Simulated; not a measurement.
# Cost against accuracy in the optics of PbF2 (Fluorocronite)

How far do the settings move the optical read-outs of PbF2 (Fluorocronite)? The cell comes from an older database entry, whose edges can differ from later determinations, mostly by under a per cent.

Main program and level: unnamed code; DFT, PBE, plane-wave PAW, default files, scalar-relativistic, independent-particle optical response without local fields.

The database entry behind the starting cell differs from later determinations by our own check (0.1 to 0.3 % short, probably kX units), so it need not match the best structure at ambient conditions.

**1. Starting point**

The structure is cubic, space group Fm-3m (No. 225). Conventional cell: a = 5.927 Å, b = 5.927 Å, c = 5.927 Å, α = 90.00°, β = 90.00°, γ = 90.00°. Pb has 8 F at 2.57 Å nearest. Nearest to F lie 4 Pb at 2.57 Å. Farther neighbours and most contacts between anions are not listed.

**2. Spectrum**

The spectrum is a sum over vertical transitions between filled and empty bands at the fixed density, so many empty bands are needed.

The input, input.yaml:

```yaml
crystal:
  lattice:
    - [0.0, 2.96366, 2.96366]
    - [2.96366, 0.0, 2.96366]
    - [2.96366, 2.96366, 0.0]
  atoms:
    - { symbol: Pb, position: [0.0, 0.0, 0.0] }
    - { symbol: F, position: [0.75, 0.75, 0.75] }
    - { symbol: F, position: [0.25, 0.25, 0.25] }
kpoints:
  mp_grid: { grid: [7, 7, 7] }
scf:
  occupations: { method: fixed }
hamiltonian:
  xc: pbe
  pseudopotentials: { kind: paw }
output:
  optics:
    e_range: [0, 20]
    de: 0.05
    sigma: 0.1
    nscf_kmesh: { grid: [8, 8, 8] }
    bands: { spectra_wanted_up_to: 20 }
```

On the command line:

```sh
$ dft run input.yaml --threads 4 --pin off --max-ram 8192MiB --backend cpu --events-out ev --progress --plain --runs-dir out
```

Numbers of over 12 decimals in the logs are rounded to 6 here.

The program printed:

```text
[...]
Crystal: 3 atoms, lattice volume = 52.061 Å³
Basis set: ecut = 420 eV, 965 PW (Γ)
Bands: 18, of which v1, the nominal top of the filled ones, is band 14 counted from 1 (13 counted from 0)
[...]
Space group: Fm-3m (ITA 225), of the structure as read, at distance tolerance 3.7e-5 Å
k-points: 20 of 343
[...]
preconditioner: auto → none  [insulator: Δε(μ)=4.460 eV  Ē_g=17.170 eV  n_scr=14 (ndim 8)  ℏωp=27.2 eV  f_vac=0.132  ε∞_Penn≈3.5]
[...]
SCF 1 converged in 9 iterations: F = -13524.695762 eV  dr2 = 2.89e-12
[...]
SCF converged after 9 iterations
Free energy (F): -13524.695762 eV
[...]
Fermi energy:    5.019579 eV
[...]
(head of the table of spectra)
# eps_inf(xx yy zz) = 3.723231 3.723231 3.723231
# eps_inf_bands = all
# eps_inf_summed_bands(xx yy zz) = 3.615832 3.615832 3.615832
# eps_inf_completed(xx yy zz) = 3.723231 3.723231 3.723231
# k_sum = mesh_cells
# eps2_relative_error = 0.0011
# eps_inf_relative_error = 0.0039
# f_sum_n_eff(xx yy zz) = 18.403004 18.403004 18.403004 of n_electrons = 28.000000
# f_sum_n_eff_momentum_only(xx yy zz) = 11.701416 11.701416 11.701416
# n_bands = 39
# n_bands_set_by = photon_energy
# valid_up_to_ev = 32.476400
# evaluated_top_ev = 56.750000
# all_electron_strengths = true
# band_completion = completed
# lanczos_steps = 7
# wanted_up_to_ev = 20.000000
# change_inside_cells = 0.0008 (estimated)
```

Run time: 6 s. Hardware: 4 threads of Intel Xeon Platinum 8259CL at 2.50GHz (Skylake/Cascade Lake), shared host; peak memory 0.84 GiB.

Numbers from this step:

| Property | Result |
| --- | --- |
| electronic dielectric constant ε∞, mean over x, y and z (by symmetry where fewer were run) | 3.723 |
| absorption onset, first axis (α over 10⁴ cm⁻¹, or the direct gap if that lies higher) | 4.565 eV |
| main peak of Im epsilon, first axis | 7.835 eV |
| least direct gap on the mesh | 4.565 eV |
| bands summed | 39 |
| spectra valid up to | 32.48 eV |
| program's estimate of the k-sum error in Im epsilon | 0.11 % |
| electrons in the f-sum | 18.40 |

The Im ε, any direction has structure finer than the step of the table below, so its rows give means over 0.5 eV, whole bins alone (the curve runs from 0 to 20 eV). Peaks (eV: height): 5.40: 7.42, 7.15: 6.57, 7.85: 8.07, 9.45: 5.26, 10.95: 2.76, 13.10: 1.79, 19.60: 1.71.

Im ε, any direction against photon energy; means over each step:

```csv
photon energy (eV),"Im ε, any direction"
4.0,0
4.5,0.249
5.0,2.33
5.5,6.26
6.0,2.49
6.5,3.51
7.0,5.22
7.5,4.21
8.0,6.11
8.5,2.49
9.0,1.85
9.5,4.32
10.0,1.83
10.5,1.48
11.0,2.21
11.5,1.16
12.0,0.746
12.5,0.813
13.0,1.60
13.5,1.19
14.0,1.04
14.5,0.435
15.0,0.301
15.5,0.250
16.0,0.707
16.5,1.23
17.0,1.52
17.5,1.47
18.0,1.26
18.5,1.19
19.0,1.31
19.5,1.56
```

**3. Spin-orbit coupling**

Does spin-orbit coupling matter here? It needs spinor wave functions, so it costs several times more.

This step: DFT, PBE, plane-wave PAW, default files, with spin-orbit coupling, independent-particle optical response without local fields.

input.yaml: that of step 2 with these lines changed.

```diff
@@ -15,3 +15,6 @@
   xc: pbe
-  pseudopotentials: { kind: paw }
+  pseudopotentials: { kind: paw_fr }
+magnetization:
+  noncollinear: true
+  spin_orbit: true
 output:
```

The program printed:

```text
[...]
Crystal: 3 atoms, lattice volume = 52.061 Å³
Basis set: ecut = 420 eV, 965 PW (Γ)
Bands: 36, of which v1, the nominal top of the filled ones, is band 28 counted from 1 (27 counted from 0)
[...]
k-points: 20 of 343
[...]
SCF 1 converged in 9 iterations: F = -13563.024595 eV  dr2 = 9.10e-13
[...]
SCF converged after 9 iterations
Magnetization: |M| = 0.0000 μB,  M = (+0.0000, +0.0000, +0.0000) μB
[...]
Free energy (F): -13563.024595 eV
[...]
Fermi energy:    5.006271 eV
[...]
(head of the table of spectra)
# eps_inf(xx yy zz) = 3.884645 3.884645 3.884645
# eps_inf_bands = all
# eps_inf_summed_bands(xx yy zz) = 3.774094 3.774094 3.774094
# eps_inf_completed(xx yy zz) = 3.884645 3.884645 3.884645
# k_sum = mesh_cells
# eps2_relative_error = 0.0009
# eps_inf_relative_error = 0.0039
# f_sum_n_eff(xx yy zz) = 18.184414 18.184414 18.184414 of n_electrons = 28.000000
# f_sum_n_eff_momentum_only(xx yy zz) = 11.673226 11.673226 11.673226
# n_bands = 77
# n_bands_set_by = photon_energy
# valid_up_to_ev = 32.484170
# evaluated_top_ev = 56.800000
# all_electron_strengths = true
# band_completion = completed
# lanczos_steps = 7
# wanted_up_to_ev = 20.000000
# change_inside_cells = 0.0009 (estimated)
```

Run time: 35 s. Hardware: 4 threads; peak memory 1.4 GiB; 2.2 min of CPU time.

This step gave:

```
electronic dielectric constant ε∞, mean over x, y and z (by symmetry where fewer were run) : 3.885
absorption onset, first axis (α over 10⁴ cm⁻¹, or the direct gap if that lies higher)      : 4.180 eV
main peak of Im epsilon, first axis                                                        : 4.930 eV
centre of weight of the strongest loss peak in the window                                  : 11.62 eV
least direct gap on the mesh                                                               : 4.180 eV
bands summed                                                                               : 77
program's estimate of the k-sum error in Im epsilon                                        : 0.09 %
electrons in the f-sum                                                                     : 18.18
```

The Im ε has structure finer than the step of the table below, so its rows give means over 1 eV, whole bins alone (the curve runs from 0 to 20 eV). Peaks (eV: height): base run 5.4: 7.42, 7.2: 6.57, 7.8: 8.07, 9.4: 5.26, 10.9: 2.76, 13.1: 1.79, 19.6: 1.71; spin-orbit coupling 5.0: 11.6, 6.7: 8.98, 7.7: 4.45, 8.2: 4.37, 10.1: 4.50, 12.8: 1.97.

The runs together. Table of Im ε by photon energy; means over each step:

```csv
photon energy (eV),base run,spin-orbit coupling
3,0,0
4,0.00272,0.368
5,3.00,4.99
6,3.48,2.36
7,4.60,4.99
8,4.92,3.78
9,2.50,2.18
10,2.37,2.92
11,1.76,1.62
12,0.776,0.595
13,1.37,1.27
14,0.918,1.06
15,0.302,0.334
16,0.691,0.644
17,1.48,1.49
18,1.30,1.46
19,1.31,1.11
```

ε∞ goes from 3.72 to 3.88, the least direct gap goes from 4.57 to 4.18 eV, the onset goes from 4.57 to 4.18 eV and the main peak, at 7.84 eV before, now lies at 4.93 eV, at 5.9 times the base run's time.

**4. Summary of results**

```
electronic dielectric constant ε∞, mean over x, y and z (by symmetry where fewer were run) (independent particles) : 3.72
absorption onset, first axis (α over 10⁴ cm⁻¹, or the direct gap if that lies higher)                              : 4.57 eV
main peak of Im epsilon, first axis                                                                                : 7.84 eV
```

In words: ε∞ moves in “spin-orbit coupling” (+4 %). Lines 0.1 eV wide carry a tail of absorption under the direct gap, past the threshold already at 4.52 eV. Excitons and phonon-assisted transitions are missing, and so are local fields; PBE gaps are as a rule too small, which pulls the onset down and ε∞ up, while the missing spin-orbit coupling works the other way with such heavy atoms. In the base run ε includes the program's bounded estimate of what the bands above those summed add. Spin-orbit coupling is left out of the base run although heavy atoms are present.

[Logs are printed without paths, hosts, clocks, repeated set-up lines and the standing remarks that a program may print on its own settings, such as how far it seeks lower states.]

[Hosts, paths, dates, database ids (printed as entryN), source tags and the programs' standing remarks are cut or masked in the printed files.]
